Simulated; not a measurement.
# Collinear magnetic orders of CuF2, part 2 of 2

Wanted: the moments of CuF2 and the energy of each order that was tried.

Plane-wave spin-polarised DFT; first run at PBEsol with U = 4.8 eV on Cu d; each input names its own settings.

So far, largest site moment (μB): step 2 (order 1, typed as ferro +) 0.774; step 3 (start 2: antiferro q=(0,1/2,0) +−) 0.737; step 4 (order 3, typed as antiferro q=(0,0,1/2) +−) 0.703.

In doubt: couplings from runs with rigid moments are approximate, which bears on exchange couplings and what follows from them.

## Step 5: Order 4, typed as antiferro q=(0,1/2,0) +−

Level of this step: PBEsol with U = 4.8 eV on Cu d; plane-wave spin-polarised DFT, collinear, default PAW files, self-consistent single point.

A self-consistent run from these starting moments shows which magnetic state they lead to.

The same order again, its shells started from the orbital state of the lowest run.

input.yaml

```yaml
crystal:
  lattice:
    - [-1.866399, 1.866399, 5.966931]
    - [3.732798, -3.732798, 11.933862]
    - [1.866399, 1.866399, -5.966931]
  atoms:
    - { symbol: Cu, position: [0.0, 0.0, 0.0], spin: 1.0 }
    - { symbol: Cu, position: [0.0, 0.5, 0.0], spin: -1.0 }
    - { symbol: F, position: [0.5, 0.0, 0.5] }
    - { symbol: F, position: [0.5, 0.5, 0.5] }
    - { symbol: F, position: [0.0, 0.25, 0.5] }
    - { symbol: F, position: [0.0, 0.75, 0.5] }
magnetization:
  spin_polarized: true
kpoints:
  mp_grid: { grid: [12, 6, 12] }
hamiltonian:
  xc: pbesol
  hubbard:
    occupation_matrices:
      a0_more:
        matrix:
          - [0.9826, 0.0, 0.0, 0.0, 0.0]
          - [0.0, 0.9957, 0.0, 0.0, 0.0]
          - [0.0, 0.0, 0.9957, 0.0, 0.0]
          - [0.0, 0.0, 0.0, 0.978, 0.0]
          - [0.0, 0.0, 0.0, 0.0, 0.9947]
      a0_less:
        matrix:
          - [0.9811, 0.0, 0.0, 0.0, 0.0]
          - [0.0, 0.9965, 0.0, 0.0, 0.0]
          - [0.0, 0.0, 0.9965, 0.0, 0.0]
          - [0.0, 0.0, 0.0, 0.2935, 0.0]
          - [0.0, 0.0, 0.0, 0.0, 0.9953]
    sites:
      - { site: 0, l: d, u_eff: 4.8, starting_ns: [{ spin: up, occupation_matrix: a0_more }, { spin: down, occupation_matrix: a0_less }] }
      - { site: 1, l: d, u_eff: 4.8, starting_ns: [{ spin: up, occupation_matrix: a0_less }, { spin: down, occupation_matrix: a0_more }] }
scf:
  occupations: { method: fermi_dirac, width: 0.1 }
  lower_state_search: "off"
checkpoint:
  write: ground.run
  compress: false
  write_wavefunctions: false
  write_every: 100000
```

The run is started by

```bash
> dft run input.yaml --threads 2 --pin off --max-ram 5120MiB --backend cpu --events-out ev --progress --plain --runs-dir out
```

Numbers of over 12 decimals in the logs are rounded to 6 here.

Output:

```text
[...]
Crystal: 6 atoms, lattice volume = 166.284 Å³
Basis set: ecut = 420 eV, 3217 PW (Γ), FFT grids on a1+a3, a2+2a3, a3
Bands: 41, of which v1, the nominal top of the filled ones, is band 33 counted from 1 (32 counted from 0)
Symmetry: 4 space group operations
[...]
k-points: 242 of 864
[...]
Starting moments: Σ|m| = 2 μB on 2 of 6 sites
[...]
Free energy (F): -16374.504532 eV
[...]
Internal energy: -16374.504434 eV  (E = F + TS)
E sigma→0 (E₀):  -16374.504483 eV
Entropy (-TS):   -0.000098 eV (-0.016 meV/atom)
Fermi energy:    -1.698123 eV
[...]
--- Specified on-site occupations, and those of the state reported ---
  electrons in the specified blocks: 18.4192 specified, 18.3814 found
[...]
Occupation matrices written to <dir>
[key lines of the parts left out:]
SCF converged after 15 iterations
Magnetization: 0.0000 μB (33.0000 up, 33.0000 down)
```

The job ended after 66 s (2 threads of Arm Neoverse V1, shared host; peak memory 2.2 GiB; 2.2 min of CPU time).

The run ends antiferromagnetic, with moments up to 0.737 μB, 26.1 meV an atom below the first run in free energy.

It ends on the same state as the earlier run of this order.

## Step 6: Start 5: ferro +

An open shell under U can end in several orbital states, so this order is run again from the occupation matrices of the lowest run so far.

Edit input.yaml of step 5 so:

```diff
@@ -3,3 +3,3 @@
     - [-1.866399, 1.866399, 5.966931]
-    - [3.732798, -3.732798, 11.933862]
+    - [1.866399, -1.866399, 5.966931]
     - [1.866399, 1.866399, -5.966931]
@@ -7,7 +7,4 @@
     - { symbol: Cu, position: [0.0, 0.0, 0.0], spin: 1.0 }
-    - { symbol: Cu, position: [0.0, 0.5, 0.0], spin: -1.0 }
     - { symbol: F, position: [0.5, 0.0, 0.5] }
-    - { symbol: F, position: [0.5, 0.5, 0.5] }
-    - { symbol: F, position: [0.0, 0.25, 0.5] }
-    - { symbol: F, position: [0.0, 0.75, 0.5] }
+    - { symbol: F, position: [0.0, 0.5, 0.5] }
 magnetization:
@@ -15,3 +12,3 @@
 kpoints:
-  mp_grid: { grid: [12, 6, 12] }
+  mp_grid: { grid: [12, 12, 12] }
 hamiltonian:
@@ -36,3 +33,2 @@
       - { site: 0, l: d, u_eff: 4.8, starting_ns: [{ spin: up, occupation_matrix: a0_more }, { spin: down, occupation_matrix: a0_less }] }
-      - { site: 1, l: d, u_eff: 4.8, starting_ns: [{ spin: up, occupation_matrix: a0_less }, { spin: down, occupation_matrix: a0_more }] }
 scf:
```

Output:

```text
[...]
Crystal: 3 atoms, lattice volume = 83.142 Å³
Basis set: ecut = 420 eV, 1591 PW (Γ), FFT grids on a1+a3, a2+a3, a3
Bands: 21, of which v1, the nominal top of the filled ones, is band 17 counted from 1 (16 counted from 0)
Symmetry: 16 space group operations
[...]
k-points: 163 of 1728
[...]
Starting moments: Σ|m| = 1 μB on 1 of 3 sites
[...]
Free energy (F): -8187.173936 eV
[...]
Internal energy: -8187.170621 eV  (E = F + TS)
E sigma→0 (E₀):  -8187.172278 eV
Entropy (-TS):   -0.003315 eV (-1.105 meV/atom)
Fermi energy:    -1.482302 eV
[...]
--- Specified on-site occupations, and those of the state reported ---
  electrons in the specified blocks: 9.2096 specified, 9.1705 found
[...]
Occupation matrices written to <dir>
[key lines of the parts left out:]
SCF converged after 19 iterations
Magnetization: 0.9906 μB (16.9953 up, 16.0047 down)
```

It took 23 s on 2 threads; peak memory 0.7 GiB.

The run ends ferromagnetic, with moments up to 0.774 μB.

It ends on the same state as the earlier run of this order.

## Step 7: Energies of the orders

Lowest of the starts tried; no proof of the ground state. Ranking, by row:

| typed order | final state | order kept | energy over the lowest (meV an atom) | energy (meV a magnetic atom) | largest moment (μB) | net moment (μB a cell) | atoms |
| --- | --- | --- | --- | --- | --- | --- | --- |
| antiferro q=(0,0,1/2) +- | antiferromagnetic | yes | 0 | 0 | 0.703 | 0 | 6 |
| antiferro q=(0,1/2,0) +- | antiferromagnetic | yes | 21.65 | 64.95 | 0.737 | 0 | 6 |
| ferro + | ferromagnetic | yes | 47.8 | 143.4 | 0.774 | 0.991 | 3 |

## Step 8: Check by the couplings

Couplings from a run on the lowest state (rigid moments), the nearest shells, then any above a tenth of the largest J:

| pair | distance (Å) | mean J (meV) | range within the shell (meV) |
| --- | --- | --- | --- |
| Cu–Cu | 3.73 | -11.8 | 0 |
| Cu–Cu | 5.28 | 1.35 | 0 |
| Cu–Cu | 6.52 | 2.0e-5 | 0 |
| Cu–Cu | 7.47 | -1.0e-5 | 0 |
| Cu–Cu | 8.35 | -0.134 | 0 |
| Cu–Cu | 8.39 | 0 | 0 |
| Cu–Cu | 9.91 | 0 | 0 |
| Cu–Cu | 10.56 | 0.0350 | 0 |

With E = −Σ J e·e over ordered pairs, summed pair by pair out to 11.80 Å, the orders cost (meV a magnetic atom):

| typed order | self-consistent | from the couplings |
| --- | --- | --- |
| antiferro q=(0,0,1/2) +- | 0.0 | 0.0 |
| antiferro q=(0,1/2,0) +- | 65.0 | 59.2 |
| ferro + | 143.4 | 96.6 |

## Step 9: What came out

```json
{"lowest state found": "antiferromagnetic (typed antiferro q=(0,0,1/2) +−)", "largest site moment in that state": "0.703 μB", "net moment a cell in that state": "0 μB", "next state": "antiferromagnetic, 65.0 meV a magnetic atom higher"}
```

**Reading.** Of the runs that finished, the antiferromagnetic state from the start «antiferro q=(0,0,1/2) +−» lies lowest, with moments up to 0.703 μB, 65 meV a magnetic atom below the next, another antiferromagnetic state. The couplings rank the orders as the self-consistent runs do; the largest miss is 46.8 meV, on an order at 143 meV.

What this leaves open: Only 3 distinct collinear end states were compared; further patterns, canted and longer-period orders are not in the ranking. The cell is a computed entry of a database, at its computed volume; whether it is the phase that this substance takes at low temperature was not checked, so the results belong to this structure alone. The program's own search for lower states was off in the run that this rests on.

[Logs and program files are shortened in this print: banners, set-up blocks, solver, clock and traceback lines can be left out without a mark of their own.]

[Logs are printed without paths, hosts, clocks, repeated set-up lines and the standing remarks that a program may print on its own settings, such as how far it seeks lower states.]

[Hosts, paths, dates, database ids (printed as entryN), source tags and the programs' standing remarks are cut or masked in the printed files.]

[Where a cell is said to come from a database of computed structures, the database is the Materials Project.]
